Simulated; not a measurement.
Below: the Eliashberg function α²F against phonon energy of TePt (R-3m), space group R-3m.

Computed with an electronic-structure code: DFT PBEsol, scalar-relativistic, plane waves, PAW. Settings: cutoff 420 eV, 6×6×6 k-mesh, Methfessel-Paxton occupations, smearing width 0.2 eV, 12×12×12 scattering mesh, 3×3×3 q-mesh. The program's warnings: eigensolver not converged and phonon interpolation lacks quadrupole term. The resistivity is not converged: the component that moves most changes by 18 % between the two finest meshes at 300 K. No spin–orbit coupling, which matters for Pt.

The Eliashberg function α²F has structure finer than the step of the table below, so its rows give means over 0.5 meV, whole bins alone (the curve runs from 0.089 to 22.8 meV). Peaks (meV: height): α²F 7.95: 0.278, 12.05: 0.312, 18.48: 0.288, 19.37: 0.355, 20.80: 0.366, 21.51: 0.280, 22.41: 0.448; α²F tr 7.95: 0.305, 11.87: 0.285, 18.48: 0.317, 19.37: 0.401, 20.80: 0.412, 21.34: 0.306, 22.59: 0.432.

Eliashberg function α²F against phonon energy; means over each step:

```tsv
phonon energy (meV)	α²F	α²F tr
0.5	1.3e-5	0
1.0	3.8e-4	1.3e-4
1.5	0.00179	7.8e-4
2.0	0.00462	0.00233
2.5	0.00848	0.00480
3.0	0.0159	0.0101
3.5	0.0286	0.0197
4.0	0.0426	0.0296
4.5	0.0613	0.0445
5.0	0.0887	0.0689
5.5	0.108	0.0899
6.0	0.135	0.123
6.5	0.199	0.201
7.0	0.200	0.210
7.5	0.146	0.147
8.0	0.209	0.226
8.5	0.101	0.107
9.0	0.134	0.152
9.5	0.0984	0.117
10.0	0.0224	0.0268
10.5	0	0
11.0	0.0840	0.0625
11.5	0.215	0.185
12.0	0.286	0.260
12.5	0.157	0.143
13.0	0.0705	0.0780
13.5	0.0997	0.0943
14.0	0.173	0.137
14.5	0.0218	0.0165
15.0	0	0
15.5	0	0
16.0	0	0
16.5	0	0
17.0	0	0
17.5	0	0
18.0	0.0588	0.0508
18.5	0.234	0.250
19.0	0.198	0.231
19.5	0.275	0.304
20.0	0.218	0.227
20.5	0.186	0.200
21.0	0.215	0.239
21.5	0.202	0.223
22.0	0.119	0.124
22.5	0.347	0.321
```

Question: What are the main numbers here, and why do they look so?

λ = 2∫α²F(ω)/ω dω weights soft modes most: the lower half of the spectrum holds 36 % of the area but 59 % of λ. The coupling constant from the curve is λ = 0.44; modes below 8.84 meV give half. Distinct peaks of the Eliashberg function α²F (α²F) stand at 12.05, 18.48, 19.37, 20.80 and 22.41 meV; the one at 22.4 meV is strongest.

Measured cost: 21 min on 8 threads of Arm Neoverse V2, shared host (DFPT phonons and electron-phonon coupling, PBEsol, TePt, 4 atoms, k-mesh 6×6×6, cutoff 420 eV, q-mesh 3×3×3, dense mesh 12×12×12).

[Logs are printed without paths, hosts, clocks, repeated set-up lines and the standing remarks that a program may print on its own settings, such as how far it seeks lower states.]

[Hosts, paths, dates, database ids (printed as entryN), source tags and the programs' standing remarks are cut or masked in the printed files.]
